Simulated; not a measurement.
# Nb2CS2 (model structure): convergence and level of theory in optics

Settings are changed, step by step, from a base run on Nb2CS2 (model structure). The structure is a model built here, which may or may not match a known phase.

Calculated with an electronic-structure code; DFT, PBE, plane-wave PAW, default files, scalar-relativistic, independent-particle optical response without local fields.

## 1. The starting structure

The cell holds 5 atoms: 2 Nb, 2 S and 1 C. Its edges and angles: a = 3.231 Å, b = 3.231 Å, c = 34.751 Å, α = 90.0°, β = 90.0°, γ = 60.0°. All Ta replaced by Nb in a single layer of Ta2CS2. Vacuum lies along c. The height across the vacuum is the one that the program set for its solve, not the one typed.

## 2. Relaxation

Spectra hang on bond lengths, so the cell is first brought to its minimum.

This step: DFT, PBE, plane-wave PAW, default files, scalar-relativistic, relaxation.

Contents of input.yaml:

```yaml
crystal:
  lattice:
    - [3.23111965, 0.0, 0.0]
    - [1.61555983, 2.79823171, 0.0]
    - [0.0, 0.0, 21.57181981]
  atoms:
    - { symbol: Nb, position: [0.66666667, 0.66666667, 0.55391891] }
    - { symbol: Nb, position: [0.33333333, 0.33333333, 0.44608109] }
    - { symbol: S, position: [0.66666667, 0.66666667, 0.37308227] }
    - { symbol: S, position: [0.33333333, 0.33333333, 0.62691773] }
    - { symbol: C, position: [0.0, 0.0, 0.5] }
  periodic: [true, true, false]
kpoints:
  mp_grid: { grid: [9, 9, 1] }
scf:
  occupations: { method: fermi_dirac, width: 0.05 }
hamiltonian:
  xc: pbe
  pseudopotentials: { kind: paw }
output:
  forces: true
  stress: true
relax:
  f_tol: 0.02
  max_steps: 50
  cell: {}
```

Started as:

```bash
$ dft run input.yaml --threads 4 --pin off --max-ram 8192MiB --backend cpu --events-out ev --progress --plain --runs-dir out
```

Numbers of over 12 decimals in the logs are rounded to 6 here.

What it wrote:

```text
[...]
cell:  # Å, volume = 324.1168 Å³
    - [3.281704, -2.9319444165520063e-9, 0]
    - [1.640852, 2.842039, 0]
    - [0, 0, 34.751386]
  atoms:
    - { symbol: Nb, position: [0.666667, 0.666667, 0.344622] }
    - { symbol: Nb, position: [0.333333, 0.333333, 0.276125] }
    - { symbol: S, position: [0.666667, 0.666667, 0.228911] }
    - { symbol: S, position: [0.333333, 0.333333, 0.391836] }
    - { symbol: C, position: [0, 0, 0.310374] }
[key lines of the parts left out:]
SCF converged after 6 iterations
Free energy (F): -11164.170206 eV
Fermi energy:    -5.696939 eV
P = ½ c Tr σ = 0.0133 N/m
```

Run time: 7.9 s. Hardware: 4 threads of Intel Xeon Platinum 8559C (Emerald Rapids), shared host; peak memory 0.74 GiB; 27 s of CPU time.

With the open boundary the program solves in a cell lengthened to 34.8 Å along the normal; volumes below are of that cell.

Relaxation path:

| step | energy less that of the first step (eV) | largest force component (eV/Å) | volume (Å³) |
| --- | --- | --- | --- |
| 1 | 0.0000 | 1.3586 | 314.20 |
| 2 | -0.1129 | 0.6996 | 320.51 |
| 3 | -0.1951 | 0.1142 | 327.49 |
| 4 | -0.2000 | 0.0077 | 324.52 |
| 5 | -0.2001 | 0.0069 | 324.12 |
| 6* | -0.2015 | 0.0070 | 324.12 |

Relaxation steps marked * repeat the geometry before them on a plane-wave basis chosen anew for their cell, so energy and pressure can jump there.

Forces are held to the 12 operations that the run works with; a distortion that breaks them can't arise in this run.

| cell as run | before | after | change |
| --- | --- | --- | --- |
| a (Å) | 3.231 | 3.282 | +1.6 % |
| b (Å) | 3.231 | 3.282 | +1.6 % |

The atoms that moved most (Å, along periodic axes as changes of fractional coordinates times the final cell, across vacuum about the mean position):

| atom | dx | dy | dz | length |
| --- | --- | --- | --- | --- |
| S4 | 0.000 | 0.000 | 0.093 | 0.093 |
| S3 | 0.000 | 0.000 | -0.093 | 0.093 |
| Nb1 | 0.000 | 0.000 | 0.027 | 0.027 |
| Nb2 | 0.000 | 0.000 | -0.027 | 0.027 |

The relaxed structure:

```xyz
5
Lattice="3.2817 0.0000 0.0000 1.6409 2.8420 0.0000 0.0000 0.0000 34.7514" Properties=species:S:1:pos:R:3
Nb    3.2817    1.8947   11.9761
Nb    1.6409    0.9473    9.5957
S     3.2817    1.8947    7.9550
S     1.6409    0.9473   13.6168
C     0.0000    0.0000   10.7859
```

The relaxation ends with a largest force component of 0.0070 eV/Å.

## 3. Spectrum

With the density converged, the vertical transitions are summed over the zone.

This step: DFT, PBE, plane-wave PAW, default files, scalar-relativistic, independent-particle optical response without local fields.

Contents of input.yaml:

```yaml
crystal:
  lattice:
    - [3.2817038494, -2.9e-09, 0.0]
    - [1.6408519272, 2.8420388998, 0.0]
    - [0.0, 0.0, 20.66]
  atoms:
    - { symbol: Nb, position: [0.6666666667, 0.6666666667, 0.55760784] }
    - { symbol: Nb, position: [0.3333333333, 0.3333333333, 0.44239216] }
    - { symbol: S, position: [0.6666666667, 0.6666666667, 0.3629756697] }
    - { symbol: S, position: [0.3333333333, 0.3333333333, 0.6370243303] }
    - { symbol: C, position: [0.0, 0.0, 0.5] }
kpoints:
  mp_grid: { grid: [12, 12, 1] }
scf:
  occupations: { method: fermi_dirac, width: 0.05 }
hamiltonian:
  xc: pbe
  pseudopotentials: { kind: paw }
output:
  optics:
    e_range: [0, 10]
    de: 0.05
    sigma: 0.1
    drude_damping: 0.03
    nscf_kmesh: { grid: [18, 18, 1] }
    bands: { spectra_wanted_up_to: 10 }
```

What it wrote:

```text
[...]
Crystal: 5 atoms, lattice volume = 192.690 Å³
Basis set: ecut = 420 eV, 3837 PW (Γ)
Bands: 26, of which v1, the nominal top of the filled ones, is band 21 counted from 1 (20 counted from 0)
[...]
k-points: 19 of 144
[...]
SCF 1 converged in 9 iterations: F = -11164.178728 eV  dr2 = 5.89e-13
[...]
SCF converged after 9 iterations
Free energy (F): -11164.178728 eV
[...]
Fermi energy:    1.836190 eV
[...]
(head of the table of spectra)
# intraband_term = drude
# n_periodic_directions = 2
# eps1_interband_at_0(xx yy zz xy xz yz) = 51.775647 51.775647 6.884660 0.000000 0.000000 0.000000
# eps1_interband_at_0_completed(xx yy zz) = 51.816705 51.816705 6.926240
# k_sum = mesh_cells
# eps2_relative_error = 0.0012
# drude_weight_relative_error = 0.0013
# eps1_interband_at_0_relative_error = 0.0060
# f_sum_interband_n_eff(xx yy zz) = 30.619065 30.619065 31.667571
# f_sum_interband_n_eff_momentum_only(xx yy zz) = 32.360436 32.360436 33.476317
# fermi_ev = 1.801534
# fermi_mp_grid = 18 18 1
# fermi_mp_shift = 0 0 0
# occupation_method = fermi_dirac
# smearing_width_ev = 5e-2
# drude_damping_ev = 3e-2
# drude_plasma_energy_squared_ev2(xx yy zz xy xz yz) = 8.223388 8.223388 0.000000 0.000000 0.000000 0.000000
# drude_plasma_energy_ev(xx yy zz) = 2.867645 2.867645 0.000000
# f_sum_intraband_n_eff(xx yy zz) = 1.149201 1.149201 0.000000
# f_sum_n_eff(xx yy zz) = 31.768265 31.768265 31.667571 of n_electrons = 42.000000
```

It took 19 s on 4 threads; peak memory 1.6 GiB.

Numbers from this step:

```
strongest absorbance peak                           : 3.822 eV
peak absorbance                                     : 23.94 %
bands summed                                        : 53
spectra valid up to                                 : 13.77 eV
program's estimate of the k-sum error in Im epsilon : 0.12 %
electrons in the f-sum                              : 31.77
```

The absorbance of the free sheet, E ∥ x or y has structure finer than the step of the table below, so its rows give means over 0.25 eV, whole bins alone (the curve runs from 0.3 to 10 eV). Peaks (eV: height): 0.650: 12.5, 3.800: 23.8, 4.500: 23.2, 5.800: 19.6, 6.850: 20.6, 7.400: 18.8, 9.250: 17.7.

Absorbance of the free sheet, E ∥ x or y against photon energy; means over each step:

| photon energy (eV) | absorbance of the free sheet, E ∥ x or y (%) |
| --- | --- |
| 0.50 | 9.83 |
| 0.75 | 10.4 |
| 1.00 | 5.50 |
| 1.25 | 3.68 |
| 1.50 | 3.05 |
| 1.75 | 3.81 |
| 2.00 | 5.36 |
| 2.25 | 6.79 |
| 2.50 | 8.86 |
| 2.75 | 10.8 |
| 3.00 | 9.65 |
| 3.25 | 9.20 |
| 3.50 | 13.4 |
| 3.75 | 21.3 |
| 4.00 | 21.8 |
| 4.25 | 20.7 |
| 4.50 | 22.8 |
| 4.75 | 20.6 |
| 5.00 | 18.7 |
| 5.25 | 18.0 |
| 5.50 | 16.4 |
| 5.75 | 18.5 |
| 6.00 | 14.2 |
| 6.25 | 13.5 |
| 6.50 | 15.7 |
| 6.75 | 18.5 |
| 7.00 | 18.3 |
| 7.25 | 17.4 |
| 7.50 | 17.6 |
| 7.75 | 17.3 |
| 8.00 | 12.3 |
| 8.25 | 12.8 |
| 8.50 | 14.1 |
| 8.75 | 14.3 |
| 9.00 | 16.1 |
| 9.25 | 17.5 |
| 9.50 | 16.2 |
| 9.75 | 14.6 |

## 4. Functional LDA

The cell stays as it is, so only the potential changes with the functional.

This step: DFT, LDA, plane-wave PAW, default files, scalar-relativistic, independent-particle optical response without local fields.

Changes to input.yaml since step 3:

```diff
@@ -16,3 +16,3 @@
 hamiltonian:
-  xc: pbe
+  xc: lda
   pseudopotentials: { kind: paw }
```

What it wrote:

```text
[...]
Crystal: 5 atoms, lattice volume = 192.690 Å³
Basis set: ecut = 420 eV, 3837 PW (Γ)
Bands: 26, of which v1, the nominal top of the filled ones, is band 21 counted from 1 (20 counted from 0)
[...]
k-points: 19 of 144
[...]
SCF 1 converged in 9 iterations: F = -10871.950236 eV  dr2 = 7.03e-12
[...]
SCF converged after 9 iterations
Free energy (F): -10871.950236 eV
[...]
Fermi energy:    1.597452 eV
[...]
(head of the table of spectra)
# intraband_term = drude
# n_periodic_directions = 2
[...]
# eps1_interband_at_0_completed(xx yy zz) = 48.663071 48.663071 7.005233
# k_sum = mesh_cells
# eps2_relative_error = 0.0011
# drude_weight_relative_error = 0.0013
# eps1_interband_at_0_relative_error = 0.0112
# f_sum_interband_n_eff(xx yy zz) = 30.631188 30.631188 31.673177
# f_sum_interband_n_eff_momentum_only(xx yy zz) = 32.541497 32.541497 33.652125
# fermi_ev = 1.563216
# fermi_mp_grid = 18 18 1
# fermi_mp_shift = 0 0 0
# occupation_method = fermi_dirac
# smearing_width_ev = 5e-2
# drude_damping_ev = 3e-2
[...]
# drude_plasma_energy_ev(xx yy zz) = 2.849110 2.849110 0.000000
# f_sum_intraband_n_eff(xx yy zz) = 1.134393 1.134393 0.000000
# f_sum_n_eff(xx yy zz) = 31.765581 31.765581 31.673177 of n_electrons = 42.000000
```

Elapsed: 19 s, on 4 threads; peak memory 1.6 GiB.

Numbers from this step:

| Quantity | Value |
| --- | --- |
| strongest absorbance peak | 3.787 eV |
| peak absorbance | 24.19 % |
| spectra valid up to | 13.86 eV |
| program's estimate of the k-sum error in Im epsilon | 0.11 % |

The absorbance of the free sheet has structure finer than the step of the table below, so its rows give means over 0.5 eV, whole bins alone (the curve runs from 0.3 to 10 eV). Peaks (eV: height): base run 0.65: 12.5, 3.80: 23.8, 4.50: 23.2, 5.80: 19.6, 6.85: 20.6, 7.40: 18.8, 9.25: 17.7; functional LDA 0.70: 12.5, 3.80: 24.2, 4.50: 23.5, 5.75: 19.6, 6.85: 20.9, 9.15: 17.9.

The runs together. Absorbance of the free sheet against photon energy; means over each step:

| photon energy (eV) | base run (%) | functional LDA (%) |
| --- | --- | --- |
| 1.0 | 5.93 | 6.55 |
| 1.5 | 3.20 | 3.48 |
| 2.0 | 5.35 | 5.65 |
| 2.5 | 8.94 | 9.37 |
| 3.0 | 9.75 | 9.86 |
| 3.5 | 13.9 | 15.2 |
| 4.0 | 21.8 | 21.8 |
| 4.5 | 22.1 | 22.1 |
| 5.0 | 19.0 | 18.8 |
| 5.5 | 17.1 | 17.2 |
| 6.0 | 15.1 | 14.9 |
| 6.5 | 15.6 | 16.0 |
| 7.0 | 18.2 | 18.2 |
| 7.5 | 17.7 | 17.9 |
| 8.0 | 13.2 | 14.5 |
| 8.5 | 14.0 | 13.5 |
| 9.0 | 16.2 | 16.6 |
| 9.5 | 16.2 | 15.9 |

The strongest peak goes from 3.82 to 3.79 eV, at about the same cost.

## 5. Summary of results

* strongest absorbance peak: 3.82 eV
* peak absorbance: 23.9 %

In words: In the base run the highest peak of the absorbance, the carriers’ rise at the lowest energies apart, is 23.9 % of normally incident light, at 3.82 eV (E ∥ x, up to 10 eV). The carriers' damping of 0.03 eV is typed, not computed; it shapes the response at the lowest energies. The run has no spin polarisation; magnetic order or correlation, untested here, could change the spectrum. In the base run the cell is 20.7 Å high, and the in-plane polarisability is (ε − 1) times that height over 4π; a run in another cell uses its own height. The Fermi-Dirac width of 0.05 eV acts as an electron temperature of 580 K in the carriers' term.

[Logs are printed without paths, hosts, clocks, repeated set-up lines and the standing remarks that a program may print on its own settings, such as how far it seeks lower states.]

[Hosts, paths, dates, database ids (printed as entryN), source tags and the programs' standing remarks are cut or masked in the printed files.]
